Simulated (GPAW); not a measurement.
# Li K edge and coordination

How does the coordination of the absorber show at the Li K edge?

Each spectrum comes from a core-hole supercell calculation (GPAW, LDA, full core hole (charged cell), supercells with 5.2 to 5.6 Å between holes, Gaussian full width 0.9 eV up to 4 eV, rising linearly to 3.5 eV at 25 eV, without spin-orbit coupling). Logs are left out.

## (1) The absorbers

| crystal | absorber's surroundings | own zero (eV) | rising edge (eV) | first and strongest maxima up to 24 eV above its own zero, eV (height) |
| --- | --- | --- | --- | --- |
| Li2O (Fm-3m) | 4 O at 2.00 Å (tetrahedral, site symmetry -43m) | 55.2 | 55.7 | 1.7 eV (2.05), 5.0 eV (3.60), 12.4 eV (0.85) and 17.0 eV (1.05) |
| LiTaO3 (R3c) | 3 O at 2.04 Å and 3 O at 2.31 Å (strongly distorted octahedral, site symmetry 3) | 54.6 | 57.7 | 4.9 eV (4.40) and 11.8 eV (0.87) |

The rising edge is the photon energy at which the scaled intensity first reaches 0.6 (total-energy differences plus the lowest empty eigenvalue of the charged cell, less 3.3 eV, the free-atom term for the hole's spin); it carries a common error. In the free atom LDA prices this hole about 1 eV below PBE, which is itself good to a few eV.

## (2) The spectra

Energy from 54.6 eV, the lowest zero; each curve has a mean of 1 over its first 20 eV:

```tsv
E (eV)	Li2O	LiTaO3
-2.00	0.00	0.00
-1.25	0.00	0.00
-0.50	0.00	0.01
0.25	0.08	0.11
1.00	0.56	0.21
1.75	1.52	0.29
2.50	2.00	0.23
3.25	0.84	0.96
4.00	0.45	2.24
4.75	1.32	4.35
5.50	3.55	3.47
6.25	2.63	2.48
7.00	1.34	1.77
7.75	0.92	0.93
8.50	0.54	0.72
9.25	0.40	0.63
10.00	0.32	0.47
10.75	0.36	0.68
11.50	0.55	0.86
12.25	0.75	0.85
13.00	0.85	0.79
13.75	0.78	0.73
14.50	0.66	0.68
15.25	0.63	0.63
16.00	0.74	0.56
16.75	0.94	0.48
17.50	1.05	0.41
18.25	0.99	0.36
19.00	0.85	0.35
19.75	0.69	0.36
20.50	0.56	0.38
21.25	0.45	0.40
22.00	0.36	0.40
22.75	0.30	0.39
23.50	0.26	0.38
24.25	0.25	0.37
25.00	0.25	0.36
25.75	0.25	0.36
26.50	0.25	0.37
27.25	0.23	0.38
28.00	0.21	0.39
28.75	0.20	0.40
29.50	0.20	0.41
30.25	0.21	0.41
```

## (3) Reading

After the best relative shift (up to 4 eV allowed) the shapes differ by 46 % r.m.s. (of the curve's own r.m.s. level). Between 0 and 20 eV on the axis shown, they part most near 4.6 eV, where LiTaO3 (R3c) is higher by 3.2. The rising edges span 2.0 eV, lowest for Li2O (Fm-3m). The higher edge belongs to the site with more neighbours (6 against 4). A K edge sees empty p states on the absorber.

 Lifetime broadening is put in by hand, and intensities beyond about 20 eV depend on it. Meshes are coarse enough for small ripples in Li2O (Fm-3m) and LiTaO3 (R3c). All cells keep the holes under 6.5 Å apart, so shapes are probably not fully converged. The structures are entries of the Crystallography Open Database, used as given.

Measured cost of this study's runs, whether or not they are used above (GPAW, LDA, cutoff 500 eV), on shared hosts:

| run | formula | atoms | k-mesh | spectrum's k-mesh | empty bands | core hole | hardware | runs | wall time |
| --- | --- | --- | --- | --- | --- | --- | --- | --- | --- |
| SCF | LiTaO3 | 10 | 6×6×6 | – | – | – | 4 MPI ranks of Intel Xeon Platinum 8488C (Sapphire Rapids) | 1 | 88 s |
| SCF | LiTaO3 | 10 | 4×4×4 | – | – | – | 4 MPI ranks of Intel Xeon Platinum 8488C (Sapphire Rapids) | 1 | 29 s |
| core-level spectrum | LiTaO3 | 10 | 4×4×4 | 5×5×5 | 76 | FCH | 4 MPI ranks of Intel Xeon Platinum 8488C (Sapphire Rapids) | 1 | 80 s |
| SCF | Li2O | 3 | 9×9×9 | – | – | – | 4 MPI ranks of Arm Neoverse V1 | 1 | 3.8 s |
| SCF | Li2O | 18 | 4×3×4 | – | – | – | 4 MPI ranks of Arm Neoverse V1 | 5 | 17 to 24 s each |
| core-level spectrum | Li2O | 18 | 4×3×4 | 5×5×5 | 90 | FCH | 4 MPI ranks of Arm Neoverse V1 | 1 | 93 s |

[Logs are printed without paths, hosts, clocks, repeated set-up lines and the standing remarks that a program may print on its own settings, such as how far it seeks lower states.]

[Hosts, paths, dates, database ids (printed as entryN), source tags and the programs' standing remarks are cut or masked in the printed files.]
